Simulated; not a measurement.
# ZrSe2 (P-3m1): converging the G0W0 gap

How do accuracy and time trade against each other in G0W0 on ZrSe2 (P-3m1)?

Program: an electronic-structure code. Level of theory: G0W0 on PBE, plane waves, PAW; PAW set soft_1. Results are calculated unless marked as measured.

### Step 1. Set-up

The structure is trigonal, space group P-3m1 (No. 164). The conventional cell has a = 3.766 Å, b = 3.766 Å, c = 6.150 Å, α = 90.00°, β = 90.00°, γ = 120.00°. Nearest to Zr lie 6 Se at 2.69 Å. Nearest to Se lie 3 Zr at 2.69 Å. Farther neighbours and most contacts between anions are not listed.

Geometry: measured lattice cell, ions relaxed with PBE; the structure entry is the Materials Project's. The runs that relaxed it are not among those shown.

### Step 2. 79 empty bands, screening to 60 eV

G0W0 replaces the xc potential by the self-energy, built once from these orbitals. Only a window of levels is corrected, while the sums run over the empty bands that the input names. This step takes PAW set soft_1 files.

File input.yaml:

```yaml
crystal:
  lattice:
    - [3.766, 0.0, 0.0]
    - [-1.883, 3.261452, 0.0]
    - [0.0, 0.0, 6.15]
  atoms:
    - { symbol: Zr, position: [0.0, 0.0, 0.0] }
    - { symbol: Se, position: [0.6666666667, 0.3333333333, 0.7419461872] }
    - { symbol: Se, position: [0.3333333333, 0.6666666667, 0.2580538128] }
kpoints:
  mp_grid: { grid: [6, 6, 4] }
hamiltonian:
  xc: pbe
  pseudopotentials: { kind: paw, paw: { folder: soft_1 } }
scf:
  occupations: { method: fixed }
gw:
  n_empty_bands: 79
  ecut_chi: 60
  qp_bands: [v2, c2]
  qp_kpoints: band_edges
  screening: { model: contour_deformation }
```

Command:

```
dft run input.yaml --threads 3 --pin off --max-ram 92160MiB --backend cuda --events-out ev --progress --plain --runs-dir out --devices 1 --max-vram 13GiB
```

Numbers of over 12 decimals in the logs are rounded to 6 here.

Log:

```text
GPUs: using 1 of 1 available (devices: 1).
Engine: dft, x86_64-unknown-linux-gnu
Pseudopotentials: kind: paw
Pseudopotential: Zr, paw, valence charge 12, recommended cutoff 420 eV (normal), soft_1/Zr.paw
Pseudopotential: Se, paw, valence charge 16, recommended cutoff 420 eV (normal), soft_1/Se.paw
Functional definition: PBE
  parameter kappa = 0.804
  parameter beta = 0.066725
  exchange = pbe_x(kappa = kappa, mu = beta*pi^2/3)
  correlation = pbe_c(beta = beta)
device memory: the entry about to start is reckoned to put 0.8 GiB on a device that reports 30.6 GiB free (of which the cap on the GPU budget leaves the run 13.0 GiB)
GPU FFT provider: cuFFT
GPU libraries: cuBLAS 13.8.2, cuFFT 12.4.0, cuSOLVER 12.3.4
Crystal: 3 atoms, lattice volume = 75.538 Å³
Basis set: ecut = 420 eV, 1473 PW (Γ)
Bands: 27, of which v1, the nominal top of the filled ones, is band 22 counted from 1 (21 counted from 0)
Symmetry: 12 space group operations
Space group: P-3m1 (ITA 164), of the structure as read, at distance tolerance 4.2e-5 Å
k-points: 24 of 144
Non-local potential: Zr, projectors of the file, l = 0: 3, l = 1: 2, l = 2: 2, l = 3: 1
Non-local potential: Se, projectors of the file, l = 0: 2, l = 1: 2, l = 2: 3, l = 3: 1
PAW form: soft (Blöchl's): semilocal exchange-correlation on the pseudo side does not see the compensation charge
PAW one-centre angular grid: Zr, 590 points (default); XC on 64 Gauss nodes
PAW one-centre angular grid: Se, 590 points (default); XC on 64 Gauss nodes
Initial density: superposition of atomic densities (chi_scale 0.1, normalization cell, long waves kept (reshape's long-wave potential 0.07 eV rms))
Initial wavefunctions: pseudopotential atomic-orbital guess
GPU buffer pool allocated for 32805 grid points (all kernels)
GPU transforms: local potential and band sums: pruned to the plane-wave sphere, on 25×25×45
Functional: x = pbe(κ = 0.804, μ = 0.219515), c = pbe(β = 0.066725)
SCF iter   1: F=—  HF=-15129.163883 eV  |F-HF|=—  |Δ(HF+E_count)|=         —  Δρ=8.51e-2  dr2=2.20e1  ethr=3.10e-3  ⟨swp⟩=4.5  Hψ=2233  notcnv=0  defer=55
preconditioner: auto → Resta (q_TF=auto, 2.493 Å⁻¹)  ε∞=7.1  [insulator: Δε(μ)=0.000 eV  Ē_g=6.896 eV  n_scr=22 (ndim 8)  ℏωp=17.1 eV  f_vac=0.019  ε∞_Penn≈7.1]
SCF iter   2: F=—  HF=-15126.386191 eV  |F-HF|=—  |Δ(HF+E_count)|=    2.78e0  Δρ=3.13e-2  dr2=9.68e-1  ethr=3.10e-3  ⟨swp⟩=3.1  Hψ=1525  notcnv=0  defer=63
SCF iter   3: F=—  HF=-15126.141412 eV  |F-HF|=—  |Δ(HF+E_count)|=   2.45e-1  Δρ=1.77e-2  dr2=3.44e-1  ethr=2.20e-3  ⟨swp⟩=2.5  Hψ=1147  notcnv=0  defer=66
SCF iter   4: F=—  HF=-15126.066436 eV  |F-HF|=—  |Δ(HF+E_count)|=   7.50e-2  Δρ=3.74e-3  dr2=3.11e-2  ethr=7.83e-4  ⟨swp⟩=2.0  Hψ=868  notcnv=0  defer=61
SCF iter   5: F=—  HF=-15126.059504 eV  |F-HF|=—  |Δ(HF+E_count)|=   6.93e-3  Δρ=2.24e-3  dr2=8.60e-3  ethr=7.07e-5  ⟨swp⟩=2.0  Hψ=1179  notcnv=0  defer=69
SCF iter   6: F=—  HF=-15126.060372 eV  |F-HF|=—  |Δ(HF+E_count)|=   8.68e-4  Δρ=7.39e-4  dr2=6.43e-4  ethr=1.95e-5  ⟨swp⟩=2.1  Hψ=822  notcnv=0  defer=70
SCF iter   7: F=—  HF=-15126.060692 eV  |F-HF|=—  |Δ(HF+E_count)|=   3.20e-4  Δρ=1.50e-4  dr2=3.85e-5  ethr=1.46e-6  ⟨swp⟩=2.0  Hψ=867  notcnv=0  defer=68
SCF iter   8: F=—  HF=-15126.060729 eV  |F-HF|=—  |Δ(HF+E_count)|=   3.74e-5  Δρ=5.87e-5  dr2=4.02e-6  ethr=8.75e-8  ⟨swp⟩=2.0  Hψ=831  notcnv=0  defer=26
SCF iter   9: F=—  HF=-15126.060734 eV  |F-HF|=—  |Δ(HF+E_count)|=   4.95e-6  Δρ=1.73e-5  dr2=2.48e-7  ethr=9.14e-9  ⟨swp⟩=2.0  Hψ=815  notcnv=0  defer=30
SCF iter  10: F=-15126.060735 eV  HF=-15126.060735 eV  |F-HF|=8.86e-9  |Δ(HF+E_count)|=   2.20e-7  Δρ=6.16e-6  dr2=5.11e-8  ethr=2.27e-10  ⟨swp⟩=9.4  Hψ=2122  notcnv=0
SCF 1 converged in 10 iterations: F = -15126.060735 eV  dr2 = 5.11e-8
  greatest PAW one-centre occupation: 1.000 electrons in one spin orbital (limit 2), on the Se atom at site 2 (counted from 0), in its partial waves of l = 2
device memory: the entry about to start is reckoned to put 0.9 GiB (of the 1.0 GiB reckoned in all, the device holds 0.1 GiB already) on a device that reports 30.4 GiB free (of which the cap on the GPU budget leaves the run 12.9 GiB)
NSCF: frozen V_eff on 24 k-points, pencils in batches of 32, up to order 108
the band table was solved once the SCF had ended and its energy, with any forces and stress, was formed, with the checks that follow a solve (2828 applications of the Hamiltonian). They found nothing against the state; the energy, forces and stress were not computed again (output.eigenvalues in the input reference)
device memory: the entry about to start is reckoned to put 2.4 GiB on a device that reports 30.5 GiB free (of which the cap on the GPU budget leaves the run 13.0 GiB)
NSCF: frozen V_eff on 24 k-points
G₀W₀ screening: q 1/24
[... further progress lines ...]
SCF converged after 10 iterations
Free energy (F): -15126.060735 eV
Harris-Foulkes:  -15126.060735 eV  (|F-HF|=8.86e-9)
Internal energy: -15126.060735 eV  (E = F + TS)
E sigma→0 (E₀):  -15126.060735 eV
Fermi energy:    8.837168 eV
--- Per-component energies (eV) ---
  E_band       = -895.052008
  E_kinetic    = 537.580086
  E_local      = -6182.488055  (includes V_loc(G=0)·N_el)
  E_nonlocal   = -636.144563
  E_hartree    = 3110.334813
  E_xc         = -326.082681
  E_vxc        = -365.027908  (∫ρ·V_xc dr)
  E_paw        = -7223.317812  (= ΣΔE_a)
  E_vpaw       = -469.640781  (= ΣTr[D̂ρ^β])
  E_aug_tail   = -0.000795  (compensation charges beyond the density's cutoff)
  E_ewald      = -4405.941730
  E_smearing   = -0.000000  (= −TS)
  E_closure    = 0.000000  (closes the sum)
  Σ components = -15126.060735   (vs F -15126.060735, Δ=0.00e0)
--- Band table (eV; the first three rows and the last of 24) ---
  k-point 0: bands = [... 18 lower, 6.1827, 8.8047, 8.8047, 8.8372, 9.8656, 9.8656, 10.2250, 12.9710, ... 1 higher]
  k-point 1: bands = [... 18 lower, 6.2120, 7.7274, 8.6989, 8.6989, 9.8502, 9.8502, 10.5619, 13.1924, ... 1 higher]
  k-point 2: bands = [... 18 lower, 6.2429, 6.5615, 8.5971, 8.5971, 9.8341, 9.8341, 10.6772, 13.4271, ... 1 higher]
  k-point 23: bands = [... 18 lower, 5.4612, 6.3041, 6.7447, 6.7447, 10.6513, 10.9213, 10.9213, 13.7282, ... 1 higher]
--- G₀W₀: contour deformation, 8 samples at zero and on the imaginary axis and 1 off it, 144 q-points, 79 empty bands' worth ---
  eigenvalues of the whole cell's RPA ε∞ on this k-mesh (on a slab, of 1 + 4πα/V) = 8.1964, 23.3847, 23.3847; static W/v taken at q = 0 is 0.049689
  bands read: the sum over 101 bands ends inside a degenerate multiplet in 1 slot, whose members it reads at an even weight; the widest, k=2: bands 101 to 102 (counted from 1) at 1/2 each
  gw.qp_kpoints: band_edges: 16 of 24 stored k-points solved, in 1 pass; an edge of the gap read off the rows below is read off those points alone
    valence top: of the k-points left out ik 14 came nearest to being solved in a further pass, in band 22 (counted from 1, as in the quasiparticle table): it holds the edge there only if its correction is more favourable than any solved in that band by at least 0.824 eV; those differ by 0.150 eV
    conduction bottom: of the k-points left out ik 5 came nearest to being solved in a further pass, in band 23 (counted from 1, as in the quasiparticle table): it holds the edge there only if its correction is more favourable than any solved in that band by at least 0.765 eV; those differ by 0.154 eV
    ik  band        ε_KS         Σx   Σc(E_QP)       V_xc       Z   E_QP_lin       E_QP  E_QP is
     0    21      8.8047   -17.5091     1.6926   -15.7767  0.7458     8.7649     8.7649  root
     0    22      8.8372   -17.4263     1.7469   -15.6339  0.7435     8.7916     8.7917  root
     0    23      9.8656   -10.5772    -4.7444   -15.9743  0.7214    10.5363    10.5183  root
     0    24      9.8656   -10.5772    -4.7444   -15.9743  0.7214    10.5363    10.5183  root
     1    21      8.6989   -17.4485     1.7348   -15.6628  0.7447     8.6479     8.6480  root
     1    22      8.6989   -17.4485     1.7348   -15.6628  0.7447     8.6479     8.6480  root
     1    23      9.8502   -10.5432    -4.7352   -15.9272  0.7220    10.5167    10.4989  root
     1    24      9.8502   -10.5432    -4.7352   -15.9272  0.7220    10.5167    10.4989  root
     2    21      8.5971   -17.4027     1.7830   -15.5568  0.7423     8.5340     8.5342  root
     2    22      8.5971   -17.4027     1.7830   -15.5568  0.7423     8.5340     8.5342  root
     2    23      9.8341   -10.5077    -4.7257   -15.8786  0.7226    10.4965    10.4792  root
     2    24      9.8341   -10.5077    -4.7257   -15.8786  0.7226    10.4965    10.4792  root
     3    21      8.0793   -16.8456     1.5209   -15.2924  0.7347     8.0470     8.0471  root
     3    22      8.5889   -17.4092     1.8391   -15.5180  0.7387     8.5368     8.5369  root
     3    23      9.7930   -10.3455    -4.4914   -15.4201  0.7242    10.3895    10.3761  root
     3    24     10.5836   -11.0175    -4.7746   -16.4069  0.7067    11.2158    11.1985  root
     4    21      8.1517   -16.8091     1.4365   -15.3514  0.7361     8.1304     8.1304  root
     4    22      8.2334   -17.0356     1.8097   -15.1521  0.7339     8.1594     8.1596  root
     4    23      9.7820   -10.3839    -4.4781   -15.4448  0.7246    10.3779    10.3648  root
     4    24     10.6117   -11.1508    -4.7007   -16.4602  0.7068    11.2376    11.2204  root
     6    21      7.9158   -16.7969     1.6508   -15.0846  0.7312     7.8542     7.8543  root
     6    22      7.9767   -16.8197     1.8754   -14.8523  0.7279     7.8844     7.8847  root
     6    23      9.8061   -10.3804    -4.4570   -15.4200  0.7259    10.4020    10.3886  root
     6    24     10.5800   -10.9960    -4.8341   -16.4533  0.7059    11.2212    11.2032  root
[...]
20    21      6.5635   -17.5311     2.6026   -14.8244  0.6964     6.4590     6.4594  root
    20    22      7.0886   -17.1666     2.4666   -14.5273  0.7103     6.9147     6.9159  root
    20    23     10.1313   -10.7763    -4.3285   -15.6459  0.7167    10.6849    10.6725  root
    20    24     10.9568   -10.3682    -5.2559   -16.2639  0.7006    11.6150    11.5967  root
    23    21      6.7447   -17.8330     2.4807   -15.3171  0.7005     6.7094     6.7095  root
    23    22      6.7447   -17.8330     2.4807   -15.3171  0.7005     6.7094     6.7095  root
    23    23     10.6513   -10.1284    -5.4355   -16.2092  0.7023    11.3180    11.2966  root
    23    24     10.9213   -10.1288    -5.1900   -15.9232  0.7000    11.5417    11.5257  root
```

Wall time 22 s (1 × NVIDIA H100 80GB HBM3 (shared by 6 runs) with 3 threads of AMD EPYC 7R13 (Zen 3), shared host); peak memory 1.1 GiB; 30 s of CPU time.

The column dr2 measures how far the density is from self-consistency, as an energy; F and HF (Harris–Foulkes) agree once it is small.

Numbers from this step:

```yaml
bands_summed: 101
rpa_eps_infinity_on_this_mesh_eigenvalues: 8.196, 23.38, 23.38
plane_waves_in_the_screening_matrix: 85
q_points_in_the_mesh: 144
g0w0_gap_on_the_mesh: 0.7442 eV
k_of_the_valence_top: 0, 0, 0
k_of_the_conduction_bottom: 0, -0.5, -0.5
starting_gap_on_the_mesh: 0.1989 eV
z_at_the_valence_top: 0.7435
z_at_the_conduction_bottom: 0.7373
least_direct_g0w0_gap_on_the_computed_points: 1.727 eV
```

The gap on the mesh goes from 0.20 eV to 0.74 eV, a correction of +0.55 eV. Between the two edge states, bare exchange in place of the xc potential would open the gap by 6.30 eV, and correlation takes back 5.76 eV.

### Step 3. 225 empty bands, screening to 120 eV

Bands and screening cutoff are moved together, since each hides the error of the other.

Changes to input.yaml since step 2:

```diff
@@ -17,4 +17,4 @@
 gw:
-  n_empty_bands: 79
-  ecut_chi: 60
+  n_empty_bands: 225
+  ecut_chi: 120
   qp_bands: [v2, c2]
```

Log:

```text
GPUs: using 1 of 1 available (devices: 1).
[...]
GPU FFT provider: cuFFT
GPU libraries: cuBLAS 13.8.2, cuFFT 12.4.0, cuSOLVER 12.3.4
Crystal: 3 atoms, lattice volume = 75.538 Å³
Basis set: ecut = 420 eV, 1473 PW (Γ)
Bands: 27, of which v1, the nominal top of the filled ones, is band 22 counted from 1 (21 counted from 0)
Symmetry: 12 space group operations
[...]
k-points: 24 of 144
[...]
GPU buffer pool allocated for 32805 grid points (all kernels)
[...]
SCF iter   1: F=—  HF=-15129.163883 eV  |F-HF|=—  |Δ(HF+E_count)|=         —  Δρ=8.51e-2  dr2=2.20e1  ethr=3.10e-3  ⟨swp⟩=4.5  Hψ=2233  notcnv=0  defer=55
[...]
SCF iter  10: F=-15126.060735 eV  HF=-15126.060735 eV  |F-HF|=8.86e-9  |Δ(HF+E_count)|=   2.20e-7  Δρ=6.16e-6  dr2=5.11e-8  ethr=2.27e-10  ⟨swp⟩=9.4  Hψ=2122  notcnv=0
SCF 1 converged in 10 iterations: F = -15126.060735 eV  dr2 = 5.11e-8
[...]
NSCF: frozen V_eff on 24 k-points, pencils in batches of 32, up to order 108
[...]
NSCF: frozen V_eff on 24 k-points
G₀W₀ screening: q 1/24
[... further progress lines ...]
SCF converged after 10 iterations
Free energy (F): -15126.060735 eV
[...]
Internal energy: -15126.060735 eV  (E = F + TS)
E sigma→0 (E₀):  -15126.060735 eV
Fermi energy:    8.837168 eV
[...]
--- Band table (eV; the first three rows and the last of 24) ---
  k-point 0: bands = [... 18 lower, 6.1827, 8.8047, 8.8047, 8.8372, 9.8656, 9.8656, 10.2250, 12.9710, ... 1 higher]
  k-point 1: bands = [... 18 lower, 6.2120, 7.7274, 8.6989, 8.6989, 9.8502, 9.8502, 10.5619, 13.1924, ... 1 higher]
  k-point 2: bands = [... 18 lower, 6.2429, 6.5615, 8.5971, 8.5971, 9.8341, 9.8341, 10.6772, 13.4271, ... 1 higher]
  k-point 23: bands = [... 18 lower, 5.4612, 6.3041, 6.7447, 6.7447, 10.6513, 10.9213, 10.9213, 13.7282, ... 1 higher]
[...]
0    21      8.8047   -17.5091     1.2902   -15.7767  0.7412     8.3572     8.3625  root
     0    22      8.8372   -17.4263     1.3488   -15.6339  0.7386     8.3882     8.3935  root
     0    23      9.8656   -10.5772    -5.0219   -15.9743  0.7166    10.2461    10.2408  root
     0    24      9.8656   -10.5772    -5.0219   -15.9743  0.7166    10.2461    10.2408  root
     1    21      8.6989   -17.4485     1.3392   -15.6628  0.7398     8.2464     8.2523  root
     1    22      8.6989   -17.4485     1.3392   -15.6628  0.7398     8.2464     8.2523  root
     1    23      9.8502   -10.5432    -5.0118   -15.9272  0.7172    10.2275    10.2223  root
     1    24      9.8502   -10.5432    -5.0118   -15.9272  0.7172    10.2275    10.2223  root
[...]
23    21      6.7447   -17.8330     2.1512   -15.3171  0.6965     6.3753     6.3800  root
    23    22      6.7447   -17.8330     2.1512   -15.3171  0.6965     6.3753     6.3800  root
    23    23     10.6513   -10.1284    -5.7108   -16.2092  0.6977    11.0277    11.0213  root
    23    24     10.9213   -10.1288    -5.4767   -15.9232  0.6942    11.2434    11.2390  root
```

Run time: 36 s. Hardware: 1 × NVIDIA H100 80GB HBM3 (shared by 6 runs) with 3 threads; peak memory 1.4 GiB.

This step gave:

- bands summed: 247
- RPA ε∞ on this mesh (eigenvalues): 8.177, 23.31, 23.31
- plane waves in the screening matrix: 233
- q-points in the mesh: 144
- G0W0 gap on the mesh: 0.8888 eV
- k of the valence top: 0, 0, 0
- k of the conduction bottom: 0, -0.5, -0.5
- starting gap on the mesh: 0.1989 eV
- Z at the valence top: 0.7386
- Z at the conduction bottom: 0.7337
- least direct G0W0 gap on the computed points: 1.847 eV

Against the run with 6×6×4 mesh, 79 empty bands, screening to 60 eV, PAW set soft_1 files, the gap moves by +0.14 eV.

### Step 4. 485 empty bands, screening to 200 eV

Changes to input.yaml since step 3:

```diff
@@ -17,4 +17,4 @@
 gw:
-  n_empty_bands: 225
-  ecut_chi: 120
+  n_empty_bands: 485
+  ecut_chi: 200.0
   qp_bands: [v2, c2]
```

Log:

```text
GPUs: using 1 of 1 available (devices: 1).
[...]
GPU FFT provider: cuFFT
GPU libraries: cuBLAS 13.8.2, cuFFT 12.4.0, cuSOLVER 12.3.4
Crystal: 3 atoms, lattice volume = 75.538 Å³
Basis set: ecut = 420 eV, 1473 PW (Γ)
Bands: 27, of which v1, the nominal top of the filled ones, is band 22 counted from 1 (21 counted from 0)
Symmetry: 12 space group operations
[...]
k-points: 24 of 144
[...]
1    24      9.8502   -10.5432    -5.1386   -15.9272  0.7153    10.0976    10.0955  root
[...]
23    21      6.7447   -17.8330     2.0069   -15.3171  0.6961     6.2257     6.2357  root
    23    22      6.7447   -17.8330     2.0069   -15.3171  0.6961     6.2257     6.2357  root
    23    23     10.6513   -10.1284    -5.8380   -16.2092  0.6966    10.8968    10.8942  root
    23    24     10.9213   -10.1288    -5.6092   -15.9232  0.6920    11.1078    11.1065  root
[key lines of the parts left out:]
SCF converged after 10 iterations
Free energy (F): -15126.060735 eV
Fermi energy:    8.837168 eV
```

Elapsed: 65 s, on 1 × NVIDIA H100 80GB HBM3 (shared by 6 runs) with 3 threads; peak memory 2.4 GiB; 2 min of CPU time.

This step gave:

| Item | Value |
| --- | --- |
| bands summed | 507 |
| RPA ε∞ on this mesh (eigenvalues) | 8.175, 23.29, 23.29 |
| plane waves in the screening matrix | 525 |
| G0W0 gap on the mesh | 0.9461 eV |
| k of the valence top | 0, 0, 0 |
| k of the conduction bottom | 0, -0.5, -0.5 |
| starting gap on the mesh | 0.1989 eV |
| least direct G0W0 gap on the computed points | 1.891 eV |

Against the run with 6×6×4 mesh, 225 empty bands, screening to 120 eV, PAW set soft_1 files, the gap moves by +0.06 eV.

### Step 5. Changing the k mesh: 6×6×2 mesh, 225 empty bands, screening to 120 eV, PAW set soft_1 files

Only the mesh changes. It samples the long-range screening, which converges on its own terms. Bands and cutoff differ from the step before, so it is read against an earlier run that matches them.

Changes to input.yaml since step 4:

```diff
@@ -10,3 +10,3 @@
 kpoints:
-  mp_grid: { grid: [6, 6, 4] }
+  mp_grid: { grid: [6, 6, 2] }
 hamiltonian:
@@ -17,4 +17,4 @@
 gw:
-  n_empty_bands: 485
-  ecut_chi: 200.0
+  n_empty_bands: 225
+  ecut_chi: 120
   qp_bands: [v2, c2]
```

Log:

```text
GPUs: using 1 of 1 available (devices: 1).
[...]
GPU FFT provider: cuFFT
GPU libraries: cuBLAS 13.8.2, cuFFT 12.4.0, cuSOLVER 12.3.4
Crystal: 3 atoms, lattice volume = 75.538 Å³
Basis set: ecut = 420 eV, 1473 PW (Γ)
Bands: 27, of which v1, the nominal top of the filled ones, is band 22 counted from 1 (21 counted from 0)
Symmetry: 12 space group operations
[...]
k-points: 14 of 72
[...]
1    24      9.8313   -10.5390    -4.9773   -15.8803  0.7167    10.2002    10.1952  root
[...]
13    21      6.7472   -17.8885     2.2073   -15.3183  0.6967     6.3786     6.3844  root
    13    22      6.7472   -17.8885     2.2073   -15.3183  0.6967     6.3786     6.3844  root
    13    23     10.6486   -10.1337    -5.7081   -16.2089  0.6976    11.0221    11.0157  root
    13    24     10.9204   -10.0889    -5.5233   -15.9258  0.6923    11.2380    11.2340  root
[key lines of the parts left out:]
SCF converged after 10 iterations
Free energy (F): -15126.050232 eV
Fermi energy:    8.841525 eV
```

Run time: 22 s. Hardware: 1 × NVIDIA H100 80GB HBM3 (shared by 6 runs) with 3 threads; peak memory 1.3 GiB; 31 s of CPU time.

Numbers from this step:

| Property | Result |
| --- | --- |
| bands summed | 247 |
| RPA ε∞ on this mesh (eigenvalues) | 9.190, 23.77, 23.77 |
| plane waves in the screening matrix | 233 |
| G0W0 gap on the mesh | 0.8805 eV |
| k of the valence top | 0, 0, 0 |
| k of the conduction bottom | 0, -0.5, -0.5 |
| starting gap on the mesh | 0.1932 eV |
| least direct G0W0 gap on the computed points | 1.835 eV |

Against the run with 6×6×4 mesh, 225 empty bands, screening to 120 eV, PAW set soft_1 files, the gap moves by −0.008 eV.

[end of part 1 of 2]

[Paths, hosts, dates, memory and timing lines, banners, echoed tables and standing remarks are left out of the program output.]

[Logs are printed without paths, hosts, clocks, repeated set-up lines and the standing remarks that a program may print on its own settings, such as how far it seeks lower states.]

[Runs of the session that timed out or met a known fault of the program may be left out.]

[Cells called generated may have been cut or substituted from an entry of the Crystallography Open Database or the Materials Project.]

[Hosts, paths, dates, database ids (printed as entryN), source tags and the programs' standing remarks are cut or masked in the printed files.]
